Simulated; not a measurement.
# Collinear magnetic orders of LaFe2Ge2

Does LaFe2Ge2 prefer parallel or opposed moments?

Method: PBEsol; plane-wave spin-polarised DFT, collinear, PAW, self-consistent single point; PAW set soft_1.

## (1) Starting point

It takes space group I4/mmm (No. 139, tetragonal). The conventional cell has a = 4.081 Å, b = 4.081 Å, c = 10.958 Å, α = 90.00°, β = 90.00°, γ = 90.00°. Nearest to La lie 8 Ge at 3.18 Å and 8 Fe at 3.42 Å. Fe has 4 Ge at 2.48 Å and 4 Fe at 2.89 Å and 4 La at 3.42 Å nearest. Nearest to Ge lie 4 Fe at 2.48 Å and 1 Ge at 2.65 Å and 4 La at 3.18 Å. Farther neighbours are not listed.

Coordinates:

```cif
data_structure
_symmetry_space_group_name_H-M 'P 1'
_symmetry_Int_Tables_number 1
_cell_length_a 6.1925
_cell_length_b 6.1925
_cell_length_c 6.1925
_cell_angle_alpha 141.520
_cell_angle_beta 141.520
_cell_angle_gamma 55.553
_cell_volume 91.26
loop_
_atom_site_label
_atom_site_type_symbol
_atom_site_fract_x
_atom_site_fract_y
_atom_site_fract_z
_atom_site_occupancy
La1 La 0.00000 0.00000 0.00000 1
Fe2 Fe 0.75000 0.25000 0.50000 1
Fe3 Fe 0.25000 0.75000 0.50000 1
Ge4 Ge 0.62101 0.62101 0.00000 1
Ge5 Ge 0.37899 0.37899 0.00000 1
```

## (2) Order 1, typed as ferro ++

The density is converged from the given moments; the state reached depends on that start.

All moments start parallel, the simplest order.

The input, input.yaml:

```yaml
crystal:
  lattice:
    - [-2.0405867247, 2.0405867247, 5.4789382642]
    - [2.0405867247, -2.0405867247, 5.4789382642]
    - [2.0405867247, 2.0405867247, -5.4789382642]
  atoms:
    - { symbol: La, position: [0.0, 0.0, 0.0] }
    - { symbol: Fe, position: [0.75, 0.25, 0.5], spin: 2.8 }
    - { symbol: Fe, position: [0.25, 0.75, 0.5], spin: 2.8 }
    - { symbol: Ge, position: [0.62101412, 0.62101412, 0.0] }
    - { symbol: Ge, position: [0.37898588, 0.37898588, 0.0] }
magnetization:
  spin_polarized: true
kpoints:
  mp_grid: { grid: [14, 14, 14] }
hamiltonian:
  xc: pbesol
  pseudopotentials: { kind: paw, paw: { folder: soft_1 }, xc_functional: pbe }
scf:
  occupations: { method: fermi_dirac, width: 0.1 }
  lower_state_search: "off"
checkpoint:
  write: ground.run
  compress: false
  write_wavefunctions: false
  write_every: 100000
output:
  write_density: true
  write_potential: true
  elf: true
  volumetric_format: npy
```

Started as:

```sh
dft run input.yaml --threads 4 --pin off --max-ram 8192MiB --backend cpu --events-out ev --progress --plain --runs-dir out
```

Numbers of over 12 decimals in the logs are rounded to 6 here.

Output:

```text
Engine: dft, aarch64-unknown-linux-gnu
Pseudopotentials: kind: paw
Pseudopotential: La, paw, valence charge 11, recommended cutoff 420 eV (normal), soft_1/La.paw
Pseudopotential: Fe, paw, valence charge 16, recommended cutoff 420 eV (normal), soft_1/Fe.paw
Pseudopotential: Ge, paw, valence charge 14, recommended cutoff 420 eV (normal), soft_1/Ge.paw
Functional definition: PBEsol
  exchange = pbesol_x
  correlation = pbesol_c
Crystal: 5 atoms, lattice volume = 91.257 Å³
Basis set: ecut = 420 eV, 1799 PW (Γ)
Bands: 46, of which v1, the nominal top of the filled ones, is band 36 counted from 1 (35 counted from 0)
Symmetry: 16 space group operations
Space group: I4/mmm (ITA 139), of the structure as read, at distance tolerance 4.5e-5 Å
Magnetic group: BNS 139.531 (UNI 1191), of the structure as read, at distance tolerance 4.5e-5 Å
k-points: 244 of 2744
Non-local potential: La, projectors of the file, l = 0: 3, l = 1: 2, l = 2: 2, l = 3: 3
Non-local potential: Fe, projectors of the file, l = 0: 3, l = 1: 2, l = 2: 3, l = 3: 1
Non-local potential: Ge, projectors of the file, l = 0: 2, l = 1: 2, l = 2: 3, l = 3: 1
PAW form: soft (Blöchl's): semilocal exchange-correlation on the pseudo side does not see the compensation charge
PAW frozen core: La, regenerated for the run's functional, and the local potential with it (the file was generated under x = pbe(κ = 0.804, μ = 0.219515), c = pbe(β = 0.066725))
PAW frozen core: Fe, regenerated for the run's functional, and the local potential with it (the file was generated under x = pbe(κ = 0.804, μ = 0.219515), c = pbe(β = 0.066725))
PAW frozen core: Ge, regenerated for the run's functional, and the local potential with it (the file was generated under x = pbe(κ = 0.804, μ = 0.219515), c = pbe(β = 0.066725))
PAW one-centre angular grid: La, 590 points (default); XC on 64 Gauss nodes
PAW one-centre angular grid: Fe, 590 points (default); XC on 64 Gauss nodes
PAW one-centre angular grid: Ge, 590 points (default); XC on 64 Gauss nodes
Initial density: superposition of atomic densities (chi_scale 0.1, normalization cell, long waves kept (reshape's long-wave potential 0.00 eV rms))
Starting moments: Σ|m| = 5.6 μB on 2 of 5 sites
Initial wavefunctions: pseudopotential atomic-orbital guess
Functional: x = pbesol(κ = 0.804, μ = 0.123457), c = pbesol(β = 0.046)
SCF iter   1: F=—  HF=-23569.237811 eV  |F-HF|=—  |Δ(HF+E_count)|=         —  Δρ=5.57e-2 (↑5.57e-2 ↓4.67e-2)  dr2=1.16e1  dr2_m=1.20e-1  M=5.171 μB ∫|m|=5.601 μB  β_m=1.00  ethr=3.10e-3  ⟨swp⟩=5.9  Hψ=73611  notcnv=0
preconditioner: auto → Kerker (q_TF=auto, 2.617 Å⁻¹)  [metal: Δε(μ)=0.004 eV  Ē_g=13.216 eV  σ=0.100 eV  W_gap=0.01  n_scr=32 (ndim 8)  ℏωp=28.3 eV  f_vac=0.000  D(μ)=4.11/eV (n_scr^D=32)]
spin=Collinear: Kerker preconditioning applied to the charge; magnetization (m = ρ↑ − ρ↓) channel mixes plain (no charge-response kernel on spin).
SCF iter   2: F=—  HF=-23568.674193 eV  |F-HF|=—  |Δ(HF+E_count)|=   5.64e-1  Δρ=3.01e-2 (↑1.53e-2 ↓3.01e-2)  dr2=1.62e0  dr2_m=8.52e-2  M=4.607 μB ∫|m|=5.140 μB  β_m=0.30  ethr=3.10e-3  ⟨swp⟩=3.0  Hψ=45801  notcnv=0
SCF iter   3: F=—  HF=-23568.458087 eV  |F-HF|=—  |Δ(HF+E_count)|=   2.16e-1  Δρ=1.21e-2 (↑1.19e-2 ↓1.21e-2)  dr2=6.37e-1  dr2_m=2.69e-3  M=4.864 μB ∫|m|=5.407 μB  β_m=0.30  ethr=2.29e-3  ⟨swp⟩=2.3  Hψ=34691  notcnv=0
SCF iter   4: F=—  HF=-23568.365169 eV  |F-HF|=—  |Δ(HF+E_count)|=   9.29e-2  Δρ=9.23e-3 (↑2.92e-3 ↓9.23e-3)  dr2=9.94e-2  dr2_m=1.79e-2  M=4.717 μB ∫|m|=5.241 μB  β_m=0.30  ethr=8.98e-4  ⟨swp⟩=2.9  Hψ=40791  notcnv=0
SCF iter   5: F=—  HF=-23568.369599 eV  |F-HF|=—  |Δ(HF+E_count)|=   4.43e-3  Δρ=7.20e-3 (↑2.10e-3 ↓7.20e-3)  dr2=6.09e-2  dr2_m=1.24e-2  M=4.696 μB ∫|m|=5.221 μB  β_m=0.30  ethr=1.40e-4  ⟨swp⟩=2.5  Hψ=41125  notcnv=0
SCF iter   6: F=—  HF=-23568.364564 eV  |F-HF|=—  |Δ(HF+E_count)|=   5.04e-3  Δρ=2.98e-3 (↑2.23e-3 ↓2.98e-3)  dr2=3.36e-3  dr2_m=5.18e-3  M=4.709 μB ∫|m|=5.238 μB  β_m=1.00  ethr=8.58e-5  ⟨swp⟩=2.8  Hψ=37678  notcnv=0
SCF iter   7: F=—  HF=-23568.368123 eV  |F-HF|=—  |Δ(HF+E_count)|=   3.56e-3  Δρ=1.64e-3 (↑1.42e-3 ↓1.64e-3)  dr2=9.45e-3  dr2_m=6.78e-5  M=4.711 μB ∫|m|=5.249 μB  β_m=1.00  ethr=4.73e-6  ⟨swp⟩=2.0  Hψ=40623  notcnv=0
SCF iter   8: F=—  HF=-23568.369208 eV  |F-HF|=—  |Δ(HF+E_count)|=   1.08e-3  Δρ=1.67e-3 (↑1.67e-3 ↓1.36e-3)  dr2=9.98e-3  dr2_m=3.34e-5  M=4.706 μB ∫|m|=5.247 μB  β_m=0.30  ethr=4.73e-6  ⟨swp⟩=3.0  Hψ=42751  notcnv=0
SCF iter   9: F=—  HF=-23568.368461 eV  |F-HF|=—  |Δ(HF+E_count)|=   7.47e-4  Δρ=8.77e-4 (↑8.77e-4 ↓7.31e-4)  dr2=5.95e-5  dr2_m=5.30e-4  M=4.682 μB ∫|m|=5.222 μB  β_m=0.30  ethr=4.73e-6  ⟨swp⟩=2.1  Hψ=32377  notcnv=0
SCF iter  10: F=—  HF=-23568.368742 eV  |F-HF|=—  |Δ(HF+E_count)|=   2.81e-4  Δρ=9.35e-4 (↑8.64e-4 ↓9.35e-4)  dr2=4.24e-5  dr2_m=6.68e-4  M=4.672 μB ∫|m|=5.212 μB  β_m=0.30  ethr=8.38e-8  ⟨swp⟩=2.0  Hψ=39255  notcnv=0
[...]
SCF iter  13: F=—  HF=-23568.369234 eV  |F-HF|=—  |Δ(HF+E_count)|=   1.12e-4  Δρ=8.21e-4 (↑7.46e-4 ↓8.21e-4)  dr2=2.35e-5  dr2_m=5.11e-4  M=4.652 μB ∫|m|=5.190 μB  β_m=0.30  ethr=2.83e-8  ⟨swp⟩=2.0  Hψ=34033  notcnv=0
SCF iter  14: F=—  HF=-23568.369321 eV  |F-HF|=—  |Δ(HF+E_count)|=   8.72e-5  Δρ=7.04e-4 (↑7.04e-4 ↓6.90e-4)  dr2=3.32e-6  dr2_m=4.06e-4  M=4.648 μB ∫|m|=5.186 μB  β_m=0.30  ethr=2.83e-8  ⟨swp⟩=2.0  Hψ=28895  notcnv=0
SCF iter  15: F=—  HF=-23568.369388 eV  |F-HF|=—  |Δ(HF+E_count)|=   6.62e-5  Δρ=6.95e-4 (↑6.10e-4 ↓6.95e-4)  dr2=1.88e-5  dr2_m=3.56e-4  M=4.643 μB ∫|m|=5.180 μB  β_m=0.30  ethr=4.67e-9  ⟨swp⟩=2.0  Hψ=39636  notcnv=0
Mixer restart at iter 15: flushing history
spin-set hold released at iteration 15 (site moments' squared step at or under half its running peak, from the soft ceiling on): the magnetisation degrees of freedom join the quasi-Newton model from the next iteration; the mixer history was flushed
SCF iter  16: F=—  HF=-23568.369438 eV  |F-HF|=—  |Δ(HF+E_count)|=   5.05e-5  Δρ=5.92e-4 (↑5.80e-4 ↓5.92e-4)  dr2=8.86e-6  dr2_m=2.86e-4  M=4.639 μB ∫|m|=5.176 μB  β_m=0.35  ethr=4.67e-9  ⟨swp⟩=2.1  Hψ=34875  notcnv=0
SCF iter  17: F=—  HF=-23568.369585 eV  |F-HF|=—  |Δ(HF+E_count)|=   1.47e-4  Δρ=6.97e-4 (↑1.56e-4 ↓6.97e-4)  dr2=3.91e-4  dr2_m=1.47e-4  M=4.623 μB ∫|m|=5.159 μB  β_m=0.44  ethr=4.67e-9  ⟨swp⟩=2.5  Hψ=42376  notcnv=0
SCF iter  18: F=—  HF=-23568.369597 eV  |F-HF|=—  |Δ(HF+E_count)|=   1.18e-5  Δρ=8.61e-5 (↑8.61e-5 ↓8.32e-5)  dr2=1.87e-5  dr2_m=3.78e-6  M=4.609 μB ∫|m|=5.143 μB  β_m=0.71  ethr=4.67e-9  ⟨swp⟩=2.5  Hψ=44569  notcnv=0
SCF iter  19: F=—  HF=-23568.369597 eV  |F-HF|=—  |Δ(HF+E_count)|=   1.80e-7  Δρ=6.17e-5 (↑3.46e-5 ↓6.17e-5)  dr2=1.68e-5  dr2_m=3.09e-7  M=4.609 μB ∫|m|=5.144 μB  β_m=0.80  ethr=4.67e-9  ⟨swp⟩=2.0  Hψ=39893  notcnv=0
SCF iter  20: F=—  HF=-23568.369596 eV  |F-HF|=—  |Δ(HF+E_count)|=   6.93e-7  Δρ=5.27e-6 (↑5.00e-6 ↓5.27e-6)  dr2=2.94e-7  dr2_m=3.46e-9  M=4.611 μB ∫|m|=5.146 μB  β_m=0.87  ethr=4.67e-9  ⟨swp⟩=2.0  Hψ=28421  notcnv=0
SCF iter  21: F=-23568.369596 eV  HF=-23568.369596 eV  |F-HF|=7.88e-8  |Δ(HF+E_count)|=   3.68e-8  Δρ=3.15e-6 (↑3.15e-6 ↓3.15e-6)  dr2=6.32e-8  dr2_m=2.40e-10  M=4.611 μB ∫|m|=5.146 μB  ethr=1.41e-10  ⟨swp⟩=1.6  Hψ=59533  notcnv=0
the search or the solves at the SCF's close seem to have found levels that the self-consistency loop had missed (the run counts 3). By its estimate they hold under 1e-12 electrons; where the run keeps them, the occupations were computed again with them
SCF 1 converged in 21 iterations: F = -23568.369596 eV  dr2 = 6.32e-8
  greatest PAW one-centre occupation: 1.001 electrons in one spin orbital (limit 2), on the Fe atom at site 2 (counted from 0), in its partial waves of l = 1
SCF converged after 21 iterations
Magnetization: 4.6114 μB (37.8057 up, 33.1943 down)
Absolute magnetization: 5.1521 μB (∫|ρ↑−ρ↓|, with the PAW one-centre terms)
Spin contamination: 0.2448 ħ² per cell (⟨S²⟩ above its minimum at these occupations)
Per-site moments (μB) at R_I (Å): [(0.00260169, 1.310064), (2.332641, 1.023941), (2.332641, 1.023941), (-0.046177, 1.023941), (-0.046177, 1.023941)]
Free energy (F): -23568.369596 eV
Harris-Foulkes:  -23568.369596 eV  (|F-HF|=7.88e-8)
Internal energy: -23568.224067 eV  (E = F + TS)
E sigma→0 (E₀):  -23568.296831 eV
Entropy (-TS):   -0.145529 eV (-29.106 meV/atom)
Fermi energy:    13.324781 eV
--- Per-component energies (eV) ---
  E_band       = -758.339710
  E_kinetic    = 1030.733206
  E_local      = -10268.573011  (includes V_loc(G=0)·N_el)
  E_nonlocal   = 1114.292398
  E_hartree    = 4616.546768
  E_xc         = -503.497021
  E_vxc        = -558.076119  (∫ρ·V_xc dr)
  E_paw        = -11977.444439  (= ΣΔE_a)
  E_vpaw       = -1309.784916  (= ΣTr[D̂ρ^β])
  E_aug_tail   = -0.001961  (compensation charges beyond the density's cutoff)
  E_ewald      = -7582.643322
  E_core_change = 2.363316  (= ΣΔE_core)
  E_smearing   = -0.145529  (= −TS)
  E_closure    = 0.000000  (closes the sum)
  Σ components = -23568.369596   (vs F -23568.369596, Δ=0.00e0)
--- Band table (eV; the first three rows and the last of 488) ---
  k-point 0 ↑: bands = [... 32 lower, 11.4739, 11.6373, 12.3167, 12.3167, 12.4190, 12.7956, 14.5871, 14.5871, ... 6 higher]
  k-point 1 ↑: bands = [... 32 lower, 11.4718, 11.6017, 11.9635, 12.3720, 12.6763, 12.7821, 14.1357, 14.7207, ... 6 higher]
  k-point 2 ↑: bands = [... 32 lower, 11.4362, 11.5057, 11.6548, 12.4962, 12.7638, 12.8237, 13.4268, 15.0382, ... 6 higher]
  k-point 243 ↓: bands = [... 32 lower, 12.8790, 14.1325, 14.1325, 14.3045, 14.6148, 14.8344, 15.1849, 15.4232, ... 6 higher]
```

It took 60 s on 4 threads of Arm Neoverse V2, shared host; peak memory 1.4 GiB; 3.9 min of CPU time.

Reading the cycles: dr2 is the Hartree energy of the density residual (eV), the measure of convergence; HF is the Harris–Foulkes estimate of the energy, which meets the free energy F at convergence.

Site moment by atom:

| atom | site moment (μB) |
| --- | --- |
| La1 | 0.00 |
| Fe2 | 2.33 |
| Fe3 | 2.33 |
| Ge4 | -0.05 |
| Ge5 | -0.05 |

The run ends ferromagnetic, with moments up to 2.33 μB.

Spin density in the ac plane of the conventional cell at fractional y = 0.000, with atoms of La and Fe and Ge within 0.2 Å of it.

Ten even steps from '0' (0.0 e/Å³) to '9' (3.8 e/Å³), each cell a mean:
```
00000000000000
00000000000000
00000000000000
00000000000000
00000011100000
00000379510000
00000256410000
00000000000000
00000000000000
00000000000000
00000000000000
00000000000000
00000000000000
00000000000000
00000000000000
00000000000000
00000011100000
00000389510000
00000256310000
00000000000000
00000000000000
00000000000000
00000000000000
00000000000000
```
Columns run along a (4.1 Å), rows up along c (11.0 Å), edges of the conventional cell, whose origin can differ from the input's. Atoms in or near the plane, at fractional coordinates: La at (0.00, 0.00), Fe at (0.50, 0.75), Fe at (0.50, 0.25), Ge at (0.00, 0.62), Ge at (0.00, 0.38).

Valence density in the ac plane of the conventional cell at fractional y = 0.000, with atoms of La and Fe and Ge within 0.2 Å of it. It is the smooth field of the valence electrons, not physical close to the nuclei.

Ten steps, logarithmic in the rise over the least value, from '_' (0 e/Å³) to '@' (34 e/Å³), each cell a mean:
```
------::..__________..::----
----::..______________..::--
....______________________..
____________......__________
________..--++**==::________
______..::**%%@@##==..______
........::++%%%%##==........
==--......::--==::......::--
@@##--....__________..::++%%
@@##--..____________..::==%%
--::..________________....--
....____________________....
......__________________....
++==::..______________..::++
@@##--..____________..::++@@
%%**--................::==##
::........--++**==::......::
______..::**%%@@##==..______
________::++%%%%##==..______
__________::--==::..________
____________________________
::....__________________..::
----::..____________..::----
------::..__________..------
```
Columns run along a (4.1 Å), rows up along c (11.0 Å), edges of the conventional cell, whose origin can differ from the input's. Atoms in or near the plane, at fractional coordinates: La at (0.00, 0.00), Fe at (0.50, 0.75), Fe at (0.50, 0.25), Ge at (0.00, 0.62), Ge at (0.00, 0.38).

ELF in the ac plane of the conventional cell at fractional y = 0.000, with atoms of La and Fe and Ge within 0.2 Å of it. It is the smooth field of the valence electrons, not physical close to the nuclei.

Ten even steps from '0' (0.09) to '9' (0.81), each cell a mean:
```
26983000016984
99841012102689
43201223210124
00011111111000
11110244310111
33211489720123
44421378521344
33542123223543
31455422346521
31456533466521
34555321245543
66543100024566
55553200124555
23455422355542
41356533466522
22454221235531
34432244312444
34311489721234
22201378520122
11110123211111
00001122211000
76410123211257
79961011004898
04994000016972
```
Columns run along a (4.1 Å), rows up along c (11.0 Å), edges of the conventional cell, whose origin can differ from the input's. Atoms in or near the plane, at fractional coordinates: La at (0.00, 0.00), Fe at (0.50, 0.75), Fe at (0.50, 0.25), Ge at (0.00, 0.62), Ge at (0.00, 0.38).

## (3) Run 2 (antiferro +−)

Now an order with opposed moments, at the same cutoff and smearing.

Edit input.yaml of step 2 so:

```diff
@@ -8,3 +8,3 @@
     - { symbol: Fe, position: [0.75, 0.25, 0.5], spin: 2.8 }
-    - { symbol: Fe, position: [0.25, 0.75, 0.5], spin: 2.8 }
+    - { symbol: Fe, position: [0.25, 0.75, 0.5], spin: -2.8 }
     - { symbol: Ge, position: [0.62101412, 0.62101412, 0.0] }
@@ -26,6 +26 @@
   write_every: 100000
-output:
-  write_density: true
-  write_potential: true
-  elf: true
-  volumetric_format: npy
```

Output:

```text
basis.fft_grid_basis auto: the FFT boxes are laid along the combinations [[1, 0, 1], [0, 1, 1], [0, 0, 1]] of the cell's own vectors, 4.081, 4.081 and 6.192 Å long. The dense box has 30×30×45 points. Along the cell's own vectors, as sized, it would have 45×45×45, 2.25 times as many. Of the 8 symmetry operations that the crystal satisfies within crystal.symmetry.tolerance (time reversal apart; of a slab, those that ke [...]
[...]
Crystal: 5 atoms, lattice volume = 91.257 Å³
Basis set: ecut = 420 eV, 1799 PW (Γ), FFT grids on a1+a3, a2+a3, a3
Bands: 46, of which v1, the nominal top of the filled ones, is band 36 counted from 1 (35 counted from 0)
Symmetry: 8 space group operations
[...]
k-points: 244 of 2744 (time reversal used)
[...]
Starting moments: Σ|m| = 5.6 μB on 2 of 5 sites
Starting magnetic order: antiferromagnet; an inversion exchanges its spin sublattices: spin-degenerate at every k-point
[...]
SCF iter   1: F=—  HF=-23569.113493 eV  |F-HF|=—  |Δ(HF+E_count)|=         —  Δρ=5.41e-2 (↑5.41e-2 ↓5.41e-2)  dr2=1.26e1  dr2_m=1.70e-1  M=-0.000 μB ∫|m|=5.529 μB  β_m=1.00  ethr=3.10e-3  ⟨swp⟩=6.0  Hψ=74799  notcnv=0
[...]
SCF iter   9: F=—  HF=-23568.241456 eV  |F-HF|=—  |Δ(HF+E_count)|=   2.63e-3  Δρ=3.67e-3 (↑3.67e-3 ↓3.56e-3)  dr2=5.05e-3  dr2_m=9.92e-3  M=0.007 μB ∫|m|=4.771 μB  β_m=0.30  ethr=2.57e-6  ⟨swp⟩=2.0  Hψ=28942  notcnv=0
[...]
spin-set hold released at iteration 9 (site moments contracting): the magnetisation degrees of freedom join the quasi-Newton model from the next iteration; the mixer history was flushed
SCF iter  10: F=—  HF=-23568.242338 eV  |F-HF|=—  |Δ(HF+E_count)|=   8.82e-4  Δρ=3.72e-3 (↑3.40e-3 ↓3.72e-3)  dr2=4.97e-4  dr2_m=1.06e-2  M=0.002 μB ∫|m|=4.730 μB  β_m=0.65  ethr=2.57e-6  ⟨swp⟩=2.0  Hψ=27153  notcnv=0
[...]
SCF iter  20: F=-23568.246946 eV  HF=-23568.246946 eV  |F-HF|=2.09e-8  |Δ(HF+E_count)|=   1.45e-8  Δρ=5.72e-6 (↑5.72e-6 ↓2.38e-6)  dr2=2.44e-8  dr2_m=1.15e-8  M=0.000 μB ∫|m|=4.520 μB  ethr=1.41e-10  ⟨swp⟩=2.0  Hψ=54606  notcnv=0
SCF 1 converged in 20 iterations: F = -23568.246946 eV  dr2 = 2.44e-8
[...]
SCF converged after 20 iterations
Magnetization: 0.0003 μB (35.5001 up, 35.4999 down)
Absolute magnetization: 4.5260 μB (∫|ρ↑−ρ↓|, with the PAW one-centre terms)
[...]
Per-site moments (μB) at R_I (Å): [(6.54052778366455e-6, 1.310064), (2.009732, 1.023941), (-2.009492, 1.023941), (-6.216577170586663e-7, 1.023941), (-6.216577175797738e-7, 1.023941)]
Free energy (F): -23568.246946 eV
[...]
Internal energy: -23568.026188 eV  (E = F + TS)
E sigma→0 (E₀):  -23568.136567 eV
Entropy (-TS):   -0.220758 eV (-44.152 meV/atom)
Fermi energy:    13.378267 eV
[...]
```

Wall time 88 s (4 threads); peak memory 1.5 GiB; 5.8 min of CPU time.

Site moment by atom:

| atom | site moment (μB) |
| --- | --- |
| La1 | 0.00 |
| Fe2 | 2.01 |
| Fe3 | -2.01 |
| Ge4 | 0.00 |
| Ge5 | 0.00 |

The run ends antiferromagnetic, with moments up to 2.01 μB, 24.5 meV an atom above the first run in free energy.

## (4) Order 3, typed as antiferro q=(0,1/2,0) +−+−

Wavevectors q are in fractions of the reciprocal vectors of the first cell as typed.

This order needs a doubled cell of 10 atoms.

input.yaml, the sections that differ from step 3:

```yaml
crystal:
  lattice:
    - [-2.0405867247, 2.0405867247, 5.4789382642]
    - [4.0811734494, -4.0811734494, 10.9578765284]
    - [2.0405867247, 2.0405867247, -5.4789382642]
  atoms:
    - { symbol: La, position: [0.0, 0.0, 0.0] }
    - { symbol: La, position: [0.0, 0.5, 0.0] }
    - { symbol: Fe, position: [0.75, 0.125, 0.5], spin: 2.8 }
    - { symbol: Fe, position: [0.75, 0.625, 0.5], spin: -2.8 }
    - { symbol: Fe, position: [0.25, 0.375, 0.5], spin: 2.8 }
    - { symbol: Fe, position: [0.25, 0.875, 0.5], spin: -2.8 }
    - { symbol: Ge, position: [0.62101412, 0.31050706, 0.0] }
    - { symbol: Ge, position: [0.62101412, 0.81050706, 0.0] }
    - { symbol: Ge, position: [0.37898588, 0.18949294, 0.0] }
    - { symbol: Ge, position: [0.37898588, 0.68949294, 0.0] }
kpoints:
  mp_grid: { grid: [14, 7, 14] }
# magnetization, hamiltonian, scf, checkpoint: as in step 3
```

Output:

```text
[...]
Crystal: 10 atoms, lattice volume = 182.514 Å³
Basis set: ecut = 420 eV, 3571 PW (Γ), FFT grids on a1+a3, a2+2a3, a3
Bands: 92, of which v1, the nominal top of the filled ones, is band 71 counted from 1 (70 counted from 0)
Symmetry: 4 space group operations
[...]
k-points: 372 of 1372
[...]
Starting moments: Σ|m| = 11.2 μB on 4 of 10 sites
[...]
Free energy (F): -47136.696863 eV
[...]
Internal energy: -47136.342163 eV  (E = F + TS)
E sigma→0 (E₀):  -47136.519513 eV
Entropy (-TS):   -0.354700 eV (-35.470 meV/atom)
Fermi energy:    13.361080 eV
[...]
[key lines of the parts left out:]
SCF converged after 17 iterations
Magnetization: 0.0000 μB (71.0000 up, 71.0000 down)
```

The job ended after 2.7 min (4 threads; peak memory 5.8 GiB).

Site moment by atom:

| atom | site moment (μB) |
| --- | --- |
| La1 | 0.00 |
| La2 | 0.00 |
| Fe3 | 2.05 |
| Fe4 | -2.05 |
| Fe5 | 2.05 |
| Fe6 | -2.05 |
| Ge7 | -0.02 |
| Ge8 | 0.02 |
| Ge9 | -0.02 |
| Ge10 | 0.02 |

The run ends antiferromagnetic, with moments up to 2.05 μB, 4.23 meV an atom above the first run in free energy.

(Part 1 of 2 ends here.)

[Logs and program files are shortened in this print: banners, set-up blocks, solver, clock and traceback lines can be left out without a mark of their own.]

[Logs are printed without paths, hosts, clocks, repeated set-up lines and the standing remarks that a program may print on its own settings, such as how far it seeks lower states.]

[Hosts, paths, dates, database ids (printed as entryN), source tags and the programs' standing remarks are cut or masked in the printed files.]

[Where a cell is said to come from a database of computed structures, the database is the Materials Project.]
